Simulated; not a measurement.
# Calculated records

```
ZrPbO3 (Pm-3m): phonons and vibrational spectra
1.0
     4.14117    0.00000    0.00000
     0.00000    4.14117    0.00000
     0.00000    0.00000    4.14117
Zr Pb O
1 1 3
Direct
  0.00000 0.00000 0.00000
  0.50000 0.50000 0.50000
  0.50000 0.00000 0.00000
  0.00000 0.00000 0.50000
  0.00000 0.50000 0.00000
# method: DFT PBEsol, scalar-relativistic, plane waves, PAW; PAW set soft_1
# program: unnamed code
# settings of one run: cutoff 420 eV, 12×12×12 k-mesh, 2×2×2 q-mesh, fixed occupations, PAW set soft 1
# cost: 6 runs, 13 min in all on 4 threads of Intel Xeon Platinum 8259CL at 2.50GHz (Skylake/Cascade Lake), shared host (the runs of this entry)
# notes: The program’s warnings: vibrations at or below zero. Spin-orbit coupling is left out, which can matter for the heavy elements here. The PAW files were made for PBE and serve the other functionals too. With the macroscopic field of the longitudinal modes the top of the zone-centre spectrum lies at 684 cm⁻¹, against 549 cm⁻¹ without it. The q mesh stands for a supercell only 8.3 Å across, so branches between the solved wavevectors are rough. These are harmonic frequencies at zero temperature: anharmonic shifts, linewidths and thermal expansion are left out.
# space group after relaxation (within 0.01 Å): Pm-3m
# volume per atom: 14.2 Å³
# gap on the k-mesh: 2.34 eV
# highest optical mode at the zone centre (no LO-TO term): 549 cm⁻¹
# top of the zone-centre spectrum with the field: 684 cm⁻¹
# lowest optical zone-centre mode: -134 cm⁻¹
# mean high-frequency dielectric constant: 6.95
# largest Born charge (third of the trace): 5.93 e
# lowest mode on the q mesh (acoustic modes at Γ apart): -182 cm⁻¹
# highest frequency on the path or at a solved wavevector: 834 cm⁻¹
# imaginary modes on the 2×2×2 q mesh: yes
```

[Logs are printed without paths, hosts, clocks, repeated set-up lines and the standing remarks that a program may print on its own settings, such as how far it seeks lower states.]

[Hosts, paths, dates, database ids (printed as entryN), source tags and the programs' standing remarks are cut or masked in the printed files.]
